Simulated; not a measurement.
# Charge state −1 of H_i (8-fold void) in SiO2 (P3_221)

Aim: the structure, spin and electronic states of H_i (8-fold void) in SiO2 (P3_221) with charge −1. The model is a cell of 72 host atoms with 1 H put in.

Calculated with an electronic-structure code; plane-wave PAW DFT, PBEsol, HSE06 and PBE0; relaxation and single points of a defect supercell at fixed charge in a uniform background.

### Step 1. The structure

The cell holds 73 atoms: 24 Si, 48 O and 1 H. Cell: a = 9.896 Å, b = 9.896 Å, c = 10.882 Å, α = 90.0°, β = 90.0°, γ = 120.0°. It derives from SiO2 (space group P3_221). Nearest the centre at fractional (1.000, 0.174, 0.417): H73 at 0.00 Å, O53 at 2.28 Å, O4 at 2.28 Å, O59 at 2.28 Å, O7 at 2.28 Å, O15 at 2.39 Å, O45 at 2.39 Å, Si11 at 2.48 Å. The cell carries charge −1.

Coordinates:

```xyz
73
Lattice="9.8965 0.0000 0.0000 -4.9482 8.5706 0.0000 0.0000 0.0000 10.8825" Properties=species:S:1:pos:R:3 pbc="T T T"
Si   -1.1635    2.0152    1.8137
Si    1.3106    2.2701    0.0000
Si    2.3270    0.0000    3.6275
O    -1.0939    3.1405    2.9817
O     0.7926    3.6624    4.7954
O     0.3013    1.7677    1.1679
O     1.3802    1.1448    4.2733
O     2.7754    2.5176    0.6458
O     3.2668    0.6229    2.4595
Si   -1.1635    2.0152    7.2550
Si    1.3106    2.2701    5.4412
Si    2.3270    0.0000    9.0687
O    -1.0939    3.1405    8.4229
O     0.7926    3.6624   10.2367
O     0.3013    1.7677    6.6092
O     1.3802    1.1448    9.7145
O     2.7754    2.5176    6.0870
O     3.2668    0.6229    7.9008
Si   -3.6376    6.3005    1.8137
Si   -1.1635    6.5554    0.0000
Si   -0.1471    4.2853    3.6275
O    -3.5680    7.4258    2.9817
O    -1.6815    7.9477    4.7954
O    -2.1728    6.0530    1.1679
O    -1.0939    5.4301    4.2733
O     0.3013    6.8029    0.6458
O     0.7926    4.9082    2.4595
Si   -3.6376    6.3005    7.2550
Si   -1.1635    6.5554    5.4412
Si   -0.1471    4.2853    9.0687
O    -3.5680    7.4258    8.4229
O    -1.6815    7.9477   10.2367
O    -2.1728    6.0530    6.6092
O    -1.0939    5.4301    9.7145
O     0.3013    6.8029    6.0870
O     0.7926    4.9082    7.9008
Si    3.7848    2.0152    1.8137
Si    6.2589    2.2701    0.0000
Si    7.2752    0.0000    3.6275
O     3.8543    3.1405    2.9817
O     5.7409    3.6624    4.7954
O     5.2495    1.7677    1.1679
O     6.3284    1.1448    4.2733
O     7.7236    2.5176    0.6458
O     8.2150    0.6229    2.4595
Si    3.7848    2.0152    7.2550
Si    6.2589    2.2701    5.4412
Si    7.2752    0.0000    9.0687
O     3.8543    3.1405    8.4229
O     5.7409    3.6624   10.2367
O     5.2495    1.7677    6.6092
O     6.3284    1.1448    9.7145
O     7.7236    2.5176    6.0870
O     8.2150    0.6229    7.9008
Si    1.3106    6.3005    1.8137
Si    3.7848    6.5554    0.0000
Si    4.8011    4.2853    3.6275
O     1.3802    7.4258    2.9817
O     3.2668    7.9477    4.7954
O     2.7754    6.0530    1.1679
O     3.8543    5.4301    4.2733
O     5.2495    6.8029    0.6458
O     5.7409    4.9082    2.4595
Si    1.3106    6.3005    7.2550
Si    3.7848    6.5554    5.4412
Si    4.8011    4.2853    9.0687
O     1.3802    7.4258    8.4229
O     3.2668    7.9477   10.2367
O     2.7754    6.0530    6.6092
O     3.8543    5.4301    9.7145
O     5.2495    6.8029    6.0870
O     5.7409    4.9082    7.9008
H     9.0367    1.4892    4.5344
```

Known beforehand: the electronic dielectric constant, (2.49, 2.49, 2.52), and the static one, (4.63, 4.63, 4.85), from a response run on this crystal (DFPT, PBEsol) at that run's own cell.

The cell's shortest repeat is 9.9 Å.

### Step 2. Relaxing the atoms, PBEsol

Each atom starts 0.05 Å or so off its site in a random direction: a symmetric start keeps its symmetry, and would miss off-centre moves and Jahn–Teller distortions. Forces are taken at one point at (¼, ¼, ¼). The cell holds 1 electron more than the neutral one, with a uniform background that keeps it neutral on the whole.

qm1.relax/input.yaml

```yaml
crystal:
  lattice:
    - [4.94823701, 0.0, 0.0]
    - [-2.4741185, 4.28529895, 0.0]
    - [0.0, 0.0, 5.44124108]
  atoms:
    - { symbol: Si, position: [0.0, 0.470263, 0.333333] }
    - { symbol: Si, position: [0.529737, 0.529737, 0.0] }
    - { symbol: Si, position: [0.470263, 0.0, 0.666667] }
    - { symbol: O, position: [0.145358, 0.732865, 0.547981] }
    - { symbol: O, position: [0.587508, 0.854642, 0.881314] }
    - { symbol: O, position: [0.267135, 0.412492, 0.214648] }
    - { symbol: O, position: [0.412492, 0.267135, 0.785352] }
    - { symbol: O, position: [0.854642, 0.587508, 0.118686] }
    - { symbol: O, position: [0.732865, 0.145358, 0.452019] }
  supercell: [2, 2, 2]
  defects:
    - { interstitial: { symbol: H, position: [1.0, 0.173757, 0.416667] } }
total_charge: -1
basis:
  ecutwfc: 420
  xc_grid: 2
hamiltonian:
  xc: pbesol
  pseudopotentials: { kind: paw, paw: { folder: soft_1 }, xc_functional: pbe }
kpoints:
  mp_grid: { grid: [1, 1, 1], shift: [0.25, 0.25, 0.25] }
scf:
  occupations: { method: fixed }
  max_iter: 60
output:
  forces: true
  charged_corrections:
    epsilon: [2.49, 2.49, 2.52]
    static_epsilon: [4.63, 4.63, 4.85]
    defect_position: [1.0, 0.17373, 0.416667]
relax:
  f_tol: 0.02
  max_steps: 60
  random_displacement: { amplitude: 0.05, seed: 1086 }
checkpoint:
  write: "../qm1.relax.run"
  compress: false
  write_wavefunctions: true
  write_every: 100000
```

Launch:

```sh
$ dft run input.yaml --threads 8 --pin off --max-ram 18841MiB --backend cpu --events-out ev --progress --plain --runs-dir out
```

Numbers of over 12 decimals in the logs are rounded to 6 here.

Log:

```text
[... repeated set-up lines and file paths are left out, and long positions are rounded to six places ...]
Engine: dft, aarch64-unknown-linux-gnu
Pseudopotentials: kind: paw
Pseudopotential: Si, paw, valence charge 4, recommended cutoff 420 eV (normal), soft_1/Si.paw
Pseudopotential: O, paw, valence charge 6, recommended cutoff 420 eV (normal), soft_1/O.paw
Pseudopotential: H, paw, valence charge 1, recommended cutoff 420 eV (normal), soft_1/H.paw
Functional definition: PBEsol
  exchange = pbesol_x
  correlation = pbesol_c
Crystal: 73 atoms, lattice volume = 923.038 Å³
Basis set: ecut = 420 eV, 18049 PW (Γ), exchange–correlation on 144×144×150 points (8 copies of the dense FFT grid, shifted against one another)
Bands: 266, of which v1, the nominal top of the filled ones, is band 193 counted from 1 (192 counted from 0)
Symmetry: 1 space group operations
k-points: 1
Non-local potential: Si, projectors of the file, l = 0: 2, l = 1: 2, l = 2: 1
Non-local potential: O, projectors of the file, l = 0: 2, l = 1: 2, l = 2: 1
Non-local potential: H, projectors of the file, l = 0: 2, l = 1: 1
PAW form: soft (Blöchl's): semilocal exchange-correlation on the pseudo side does not see the compensation charge
PAW frozen core: Si, regenerated for the run's functional, and the local potential with it (the file was generated under x = pbe(κ = 0.804, μ = 0.219515), c = pbe(β = 0.066725))
PAW frozen core: O, regenerated for the run's functional, and the local potential with it (the file was generated under x = pbe(κ = 0.804, μ = 0.219515), c = pbe(β = 0.066725))
PAW one-centre angular grid: Si, 110 points (default); XC on 64 Gauss nodes
PAW one-centre angular grid: O, 110 points (default); XC on 64 Gauss nodes
PAW one-centre angular grid: H, 110 points (default); XC on 64 Gauss nodes
Initial density: superposition of atomic densities (chi_scale 0.1, normalization cell), built separately for each of the 2 bonded fragments (scf.initial_density.interfragment_charge_transfer: auto; true builds it for the cell as a whole; [...]
Initial wavefunctions: pseudopotential atomic-orbital guess
Functional: x = pbesol(κ = 0.804, μ = 0.123457), c = pbesol(β = 0.046)
SCF iter   1: F=—  HF=-41954.105396 eV  |F-HF|=—  |Δ(HF+E_count)|=         —  Δρ=1.18e-1  dr2=1.20e2  ethr=3.10e-3  ⟨swp⟩=5.0  Hψ=870  notcnv=0  defer=69
preconditioner: auto → Resta (q_TF=auto, 2.359 Å⁻¹)  ε∞=2.8  [insulator: Δε(μ)=2.857 eV  Ē_g=17.762 eV  n_scr=212 (ndim 8)  ℏωp=24.0 eV  f_vac=0.005  ε∞_Penn≈2.8]
SCF iter   2: F=—  HF=-41922.183560 eV  |F-HF|=—  |Δ(HF+E_count)|=    3.19e1  Δρ=4.22e-2  dr2=7.61e0  ethr=3.10e-3  ⟨swp⟩=3.0  Hψ=621  notcnv=0  defer=69
SCF iter   3: F=—  HF=-41921.226181 eV  |F-HF|=—  |Δ(HF+E_count)|=   9.57e-1  Δρ=1.99e-2  dr2=2.13e0  ethr=1.97e-3  ⟨swp⟩=2.0  Hψ=277  notcnv=0  defer=71
SCF iter   4: F=—  HF=-41921.394990 eV  |F-HF|=—  |Δ(HF+E_count)|=   1.69e-1  Δρ=8.37e-3  dr2=1.27e0  ethr=5.52e-4  ⟨swp⟩=3.0  Hψ=422  notcnv=0  defer=71
SCF iter   5: F=—  HF=-41921.185011 eV  |F-HF|=—  |Δ(HF+E_count)|=   2.10e-1  Δρ=2.21e-3  dr2=9.10e-2  ethr=3.30e-4  ⟨swp⟩=2.0  Hψ=276  notcnv=0  defer=71
SCF iter   6: F=—  HF=-41921.205864 eV  |F-HF|=—  |Δ(HF+E_count)|=   2.09e-2  Δρ=1.78e-3  dr2=5.34e-2  ethr=2.36e-5  ⟨swp⟩=3.0  Hψ=383  notcnv=0  defer=71
SCF iter   7: F=—  HF=-41921.205216 eV  |F-HF|=—  |Δ(HF+E_count)|=   6.48e-4  Δρ=7.85e-4  dr2=1.21e-2  ethr=1.38e-5  ⟨swp⟩=2.0  Hψ=201  notcnv=0  defer=71
SCF iter   8: F=—  HF=-41921.204619 eV  |F-HF|=—  |Δ(HF+E_count)|=   5.97e-4  Δρ=1.61e-4  dr2=3.06e-4  ethr=3.13e-6  ⟨swp⟩=2.0  Hψ=337  notcnv=0  defer=71
SCF iter   9: F=—  HF=-41921.203720 eV  |F-HF|=—  |Δ(HF+E_count)|=   8.99e-4  Δρ=4.70e-5  dr2=3.10e-5  ethr=7.93e-8  ⟨swp⟩=3.0  Hψ=349  notcnv=0  defer=70
SCF iter  10: F=—  HF=-41921.203733 eV  |F-HF|=—  |Δ(HF+E_count)|=   1.29e-5  Δρ=4.08e-5  dr2=4.00e-5  ethr=2.59e-9  ⟨swp⟩=6.0  Hψ=822  notcnv=0
SCF iter  11: F=-41921.203725 eV  HF=-41921.203730 eV  |F-HF|=5.79e-6  |Δ(HF+E_count)|=   2.43e-6  Δρ=1.92e-5  dr2=7.36e-6  ethr=2.59e-9  ⟨swp⟩=3.0  Hψ=769  notcnv=0
SCF 1 converged in 11 iterations: F = -41921.203725 eV  dr2 = 7.36e-6
  greatest PAW one-centre occupation: 0.866 electrons in one spin orbital (limit 2), on the O atom at site 6 (counted from 0), in its partial waves of l = 0
relax step   1: F+E_penalty+E_count = -41921.20372460 eV  Δ(F+E_penalty+E_count) = +0.000e0 eV  max|allowed force component| = 4.552e0 eV/Å  Δτ_max = 0.0000 Å  (11 SCF iters, dr2 threshold 1.00e-5 eV, accepted)
[... the SCF cycles and remarks between the steps are left out from here to the last step ...]
relax step   2: F+E_penalty+E_count = -41923.42536441 eV  Δ(F+E_penalty+E_count) = -2.222e0 eV  max|allowed force component| = 3.101e0 eV/Å  Δτ_max = 0.1988 Å  (6 SCF iters, dr2 threshold 1.00e-4 eV, accepted)
relax step   3: F+E_penalty+E_count = -41925.38603984 eV  Δ(F+E_penalty+E_count) = -1.961e0 eV  max|allowed force component| = 1.829e0 eV/Å  Δτ_max = 0.2000 Å  (6 SCF iters, dr2 threshold 1.00e-4 eV, accepted)
relax step   4: F+E_penalty+E_count = -41926.11317522 eV  Δ(F+E_penalty+E_count) = -7.271e-1 eV  max|allowed force component| = 5.144e-1 eV/Å  Δτ_max = 0.2000 Å  (6 SCF iters, dr2 threshold 1.00e-4 eV, accepted)
relax step   5: F+E_penalty+E_count = -41926.15100170 eV  Δ(F+E_penalty+E_count) = -3.783e-2 eV  max|allowed force component| = 3.848e-1 eV/Å  Δτ_max = 0.0271 Å  (5 SCF iters, dr2 threshold 2.09e-5 eV, accepted)
relax step   6: F+E_penalty+E_count = -41926.38117447 eV  Δ(F+E_penalty+E_count) = -2.302e-1 eV  max|allowed force component| = 1.056e0 eV/Å  Δτ_max = 0.1950 Å  (6 SCF iters, dr2 threshold 1.17e-5 eV, accepted)
relax step   7: F+E_penalty+E_count = -41926.60546025 eV  Δ(F+E_penalty+E_count) = -2.243e-1 eV  max|allowed force component| = 8.129e-1 eV/Å  Δτ_max = 0.1956 Å  (5 SCF iters, dr2 threshold 1.00e-4 eV, accepted)
relax step   8: F+E_penalty+E_count = -41926.68964648 eV  Δ(F+E_penalty+E_count) = -8.419e-2 eV  max|allowed force component| = 1.025e0 eV/Å  Δτ_max = 0.1477 Å  (6 SCF iters, dr2 threshold 1.00e-4 eV, accepted)
relax step   9: F+E_penalty+E_count = -41926.85919493 eV  Δ(F+E_penalty+E_count) = -1.695e-1 eV  max|allowed force component| = 3.337e-1 eV/Å  Δτ_max = 0.2000 Å  (6 SCF iters, dr2 threshold 1.00e-4 eV, accepted)
relax step  10: F+E_penalty+E_count = -41926.87708460 eV  Δ(F+E_penalty+E_count) = -1.789e-2 eV  max|allowed force component| = 2.453e-1 eV/Å  Δτ_max = 0.2000 Å  (7 SCF iters, dr2 threshold 1.18e-5 eV, accepted)
relax step  11: F+E_penalty+E_count = -41926.89092303 eV  Δ(F+E_penalty+E_count) = -1.384e-2 eV  max|allowed force component| = 1.350e-1 eV/Å  Δτ_max = 0.0789 Å  (6 SCF iters, dr2 threshold 6.37e-6 eV, accepted)
relax step  12: F+E_penalty+E_count = -41926.89401782 eV  Δ(F+E_penalty+E_count) = -3.095e-3 eV  max|allowed force component| = 2.632e-2 eV/Å  Δτ_max = 0.0477 Å  (5 SCF iters, dr2 threshold 5.53e-6 eV, accepted)
SCF iter   1: F=—  HF=-41926.895952 eV  |F-HF|=—  |Δ(HF+E_count)|=         —  Δρ=7.15e-4  dr2=2.95e-3  ethr=9.12e-6  ⟨swp⟩=5.0  Hψ=533  notcnv=0  defer=71
SCF iter   2: F=—  HF=-41926.895206 eV  |F-HF|=—  |Δ(HF+E_count)|=   7.45e-4  Δρ=3.90e-4  dr2=9.05e-4  ethr=7.64e-7  ⟨swp⟩=3.0  Hψ=422  notcnv=0  defer=71
SCF iter   3: F=—  HF=-41926.895023 eV  |F-HF|=—  |Δ(HF+E_count)|=   1.84e-4  Δρ=1.23e-4  dr2=9.55e-5  ethr=2.34e-7  ⟨swp⟩=2.0  Hψ=353  notcnv=0  defer=70
SCF iter   4: F=—  HF=-41926.894074 eV  |F-HF|=—  |Δ(HF+E_count)|=   9.49e-4  Δρ=3.27e-5  dr2=5.11e-6  ethr=2.47e-8  ⟨swp⟩=2.0  Hψ=355  notcnv=0  defer=67
SCF iter   5: F=—  HF=-41926.894075 eV  |F-HF|=—  |Δ(HF+E_count)|=   1.34e-6  Δρ=1.07e-5  dr2=9.11e-7  ethr=1.32e-9  ⟨swp⟩=2.0  Hψ=361  notcnv=0  defer=67
SCF iter   6: F=—  HF=-41926.894075 eV  |F-HF|=—  |Δ(HF+E_count)|=   1.46e-7  Δρ=3.76e-6  dr2=1.10e-7  ethr=2.36e-10  ⟨swp⟩=2.0  Hψ=347  notcnv=0  defer=67
SCF iter   7: F=-41926.894075 eV  HF=-41926.894075 eV  |F-HF|=3.71e-10  |Δ(HF+E_count)|=   2.05e-8  Δρ=1.78e-6  dr2=2.42e-8  ethr=2.59e-11  ⟨swp⟩=5.0  Hψ=903  notcnv=0
SCF 13 converged in 7 iterations: F = -41926.894075 eV  dr2 = 2.42e-8
relax step  13: F+E_penalty+E_count = -41926.89407482 eV  Δ(F+E_penalty+E_count) = -5.700e-5 eV  max|allowed force component| = 1.394e-2 eV/Å  Δτ_max = 0.0104 Å  (7 SCF iters, accepted)
NSCF: frozen V_eff on 1 k-points
the band table was solved once a step of the walk had ended and its energy, with any forces and stress, was formed, with the checks that follow a solve (1449 applications of the Hamiltonian). They found nothing against the state; [...]
SCF converged after 7 iterations
Free energy (F): -41926.894075 eV
Harris-Foulkes:  -41926.894075 eV  (|F-HF|=3.71e-10)
Internal energy: -41926.894075 eV  (E = F + TS)
E sigma→0 (E₀):  -41926.894075 eV
Fermi energy:    4.440358 eV
--- Per-component energies (eV) ---
  E_band       = -1710.064187
  E_kinetic    = 9321.723510
  E_local      = -23483.209450  (includes V_loc(G=0)·N_el)
  E_nonlocal   = 3063.382352
  E_hartree    = 8566.947019
  E_xc         = -4778.546853
  E_vxc        = -5557.869520  (∫ρ·V_xc dr)
  E_paw        = -19536.666117  (= ΣΔE_a)
  E_vpaw       = -2188.027515  (= ΣTr[D̂ρ^β])
  E_aug_tail   = 0.038946  (compensation charges beyond the density's cutoff)
  E_ewald      = -15083.014759
  E_core_change = 2.451277  (= ΣΔE_core)
  E_smearing   = -0.000000  (= −TS)
  E_closure    = -0.000000  (closes the sum)
  E_deformation_potential = -11.701087  (in the stress; not in F)
  Σ components = -41926.894075   (vs F -41926.894075, Δ=0.00e0)
--- Forces (eV/Å), atoms counted from 1 ---
  atom   1  Si    -0.01135663    -0.00354516    -0.01229208
  atom   2  Si     0.00127767    -0.00509024     0.00258118
  [... 1 atom left out ...]
  atom   4  O     -0.00875399     0.00377754    -0.01064188
  atom   5  O     -0.00327012    -0.00163980     0.00984782
  [... 1 atom left out ...]
  atom   7  O     -0.00015123     0.00243009     0.00368795
  [... 3 atoms left out ...]
  atom  11  Si     0.00642828     0.00559194     0.00349382
  [... 3 atoms left out ...]
  atom  15  O     -0.00372354     0.00713438    -0.00251392
  [... 23 atoms left out ...]
  atom  39  Si    -0.00530273     0.00830024    -0.00057054
  [... 5 atoms left out ...]
  atom  45  O      0.00130753     0.00105640    -0.00021899
  [... 7 atoms left out ...]
  atom  53  O      0.00921110    -0.00072517     0.00111273
  [... 5 atoms left out ...]
  atom  59  O      0.00364393     0.00440207    -0.00557109
  [... 13 atoms left out ...]
  atom  73  H      0.00841380    -0.00514421     0.00976312
  max |Σ_I F_I| component: 4.16e-5 eV/Å
--- Charged-cell corrections in eV (Makov–Payne, q = -1.000 e, ε = [4.630, 4.630, 4.850]) ---
  F (periodic)     = -41926.894075  (uncorrected; the corrections below are reported, never added to it)
  E_corr1          = +0.446651  (monopole, q²α_M/2ε̄L, of the cell on which ε is isotropic)
  F Makov-Payne    = -41926.447423  (F + E_corr1; no measured alignment; for a localised charge, not one spread in a band: unchecked)
  no potential alignment in this run, which stands beside a crystal: run the host's input off dft write-host-input, and read the two finished runs by dft place-levels (neither reads a slab, a wire or a sheet, whose cell leaves a vacuum)
--- Band table (eV) ---
  k-point 0: bands = ["-16.9158", "-16.7598", "-16.7444", "-16.6895", [... 258 left out ...] "14.0224", "14.0285", "14.0827", "14.1301"]
--- Relaxed structure (13 steps of the walk, 13 accepted, 0 SCFs on fresh bases) ---
  F+E_penalty+E_count = -41926.89407482 eV   max|allowed force component| = 1.394e-2 eV/Å
  atoms:
    - { symbol: Si, position: [0.002542, 0.242237, 0.165693] }
    - { symbol: Si, position: [0.265464, 0.263905, 0.002619] }
    [... 1 atom left out ...]
    - { symbol: O, position: [0.075664, 0.385030, 0.262196] }
    - { symbol: O, position: [0.306791, 0.443038, 0.433279] }
    [... 1 atom left out ...]
    - { symbol: O, position: [0.224269, 0.137288, 0.381420] }
    [... 3 atoms left out ...]
    - { symbol: Si, position: [0.222035, 0.258726, 0.487773] }
    [... 3 atoms left out ...]
    - { symbol: O, position: [0.143258, 0.221587, 0.631922] }
    [... 23 atoms left out ...]
    - { symbol: Si, position: [0.740981, 0.006474, 0.336291] }
    [... 5 atoms left out ...]
    - { symbol: O, position: [0.871148, 0.081474, 0.228647] }
    [... 7 atoms left out ...]
    - { symbol: O, position: [0.915939, 0.299593, 0.580654] }
    [... 5 atoms left out ...]
    - { symbol: O, position: [0.789387, 0.921707, 0.440410] }
    [... 13 atoms left out ...]
    - { symbol: H, position: [0.060934, 0.217739, 0.438054] }
```

Wall time 72 s (8 threads of Arm Neoverse V2, shared host); peak memory 1.6 GiB; 8.7 min of CPU time.

Step by step:

```tsv
step	energy less that of the first step (eV)	largest force component (eV/Å)
1	0.0000	4.5522
2	-2.2216	3.1011
3	-4.1823	1.8285
4	-4.9094	0.5144
5	-4.9473	0.3848
6	-5.1774	1.0556
7	-5.4017	0.8129
8	-5.4859	1.0253
9	-5.6555	0.3337
10	-5.6734	0.2453
11	-5.6872	0.1350
12	-5.6903	0.0263
13	-5.6903	0.0139
```

The atoms that moved most (Å, from the sites as typed, ahead of the random displacement, the mean shift of all atoms taken out):

```tsv
atom	dx	dy	dz	length
H73	0.391	0.372	0.233	0.588
Si11	-0.388	-0.058	-0.132	0.414
O15	0.026	0.126	0.268	0.298
O17	-0.262	-0.032	-0.079	0.275
O53	-0.136	0.045	0.233	0.273
Si46	-0.232	0.051	-0.126	0.269
O51	-0.195	0.055	-0.079	0.217
O4	-0.057	0.154	-0.128	0.208
```

The largest force component ends at 0.0139 eV/Å, within the tolerance of 0.02 eV/Å. The energy fell by 5.69 eV, counted from the randomly displaced start.

Neighbours of H73 at the end:

```tsv
atom	distance (Å)
Si11	1.534
O7	2.217
O15	2.255
O5	2.339
O4	2.487
O53	2.507
Si10	2.712
Si21	2.767
O59	2.816
```

Among the atoms that came to bonding distance: Si11–H73 1.53 Å (from 2.48).

(Part 1 of 2 ends here.)

[Logs are printed without paths, hosts, clocks, repeated set-up lines and the standing remarks that a program may print on its own settings, such as how far it seeks lower states.]

[Hosts, paths, dates, database ids (printed as entryN), source tags and the programs' standing remarks are cut or masked in the printed files.]

[A defect's name tells the site on which it was built; relaxed atoms can leave that site.]

[For some hosts the program warned that the k-mesh of the response run may be too coarse for force constants and the static dielectric constant; such warnings are not shown here.]
